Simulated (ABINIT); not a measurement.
Two runs on Diamond (Fd-3m, 2 atoms a cell).

The structure is cubic, space group Fd-3m (No. 227). Conventional cell: a = 3.567 Å, b = 3.567 Å, c = 3.567 Å, α = 90.00°, β = 90.00°, γ = 90.00°. Nearest to C lie 4 C at 1.54 Å.

```
C
1.0
     0.00000    1.78337    1.78337
     1.78337    0.00000    1.78337
     1.78337    1.78337    0.00000
C
2
Direct
  0.00000 0.00000 0.00000
  0.25000 0.25000 0.25000
```

The cell and positions come from the Crystallography Open Database and are kept as given unless a step says otherwise.

The first (ABINIT, G0W0 on PBE, norm-conserving files, 8×8×8 mesh, 66 bands, screening to 244.9 eV, Godby-Needs plasmon pole) moved the gap on the mesh from 4.19 eV to 5.47 eV.

**Question.** What gap does the second give (ABINIT, G0W0 on PBE, norm-conserving files, 8×8×8 mesh, 66 bands, screening to 244.9 eV, contour deformation)?

5.50 eV, that is +0.03 eV from the first. These two treatments agree here; that need not hold for other pole counts or grids.

Measured cost of this study's runs, whether or not they are used above (ABINIT, PBE, C, 2 atoms, cutoff 37 Ha), all on 4 MPI ranks of Arm Neoverse V1, shared host:

| run | k-mesh | bands | screening cutoff | frequencies | wall time |
| --- | --- | --- | --- | --- | --- |
| SCF | 10×10×10 | – | – | – | 3.9 s |
| states at fixed density | 8×8×8 | 74 | – | – | 8 s |
| screening | 8×8×8 | 66 | 9 Ha | plasmon pole | 49 s |
| G0W0 self-energy | 8×8×8 | 66 | 9 Ha | plasmon pole | 9.4 min |
| screening | 8×8×8 | 66 | 9 Ha | – | 90 s |
| G0W0 self-energy | 8×8×8 | 66 | 9 Ha | contour deformation | 5.8 min |

Each time is that of one step. Some steps read the files of earlier runs, which need not all be listed here.

[Paths, hosts, dates, memory and timing lines, banners, echoed tables and standing remarks are left out of the program output.]

[Logs are printed without paths, hosts, clocks, repeated set-up lines and the standing remarks that a program may print on its own settings, such as how far it seeks lower states.]

[Runs of the session that timed out or met a known fault of the program may be left out.]

[Hosts, paths, dates, database ids (printed as entryN), source tags and the programs' standing remarks are cut or masked in the printed files.]

[G0W0 gaps are taken among the corrected bands and points alone; a level outside them can change the order at an edge.]

[Where the unnamed code stands beside ABINIT at settings called matched, ABINIT's density can come from a denser mesh and the files from another edition; pairs whose starting gaps differed by over 0.03 eV were left out, so agreement reads better than it is.]
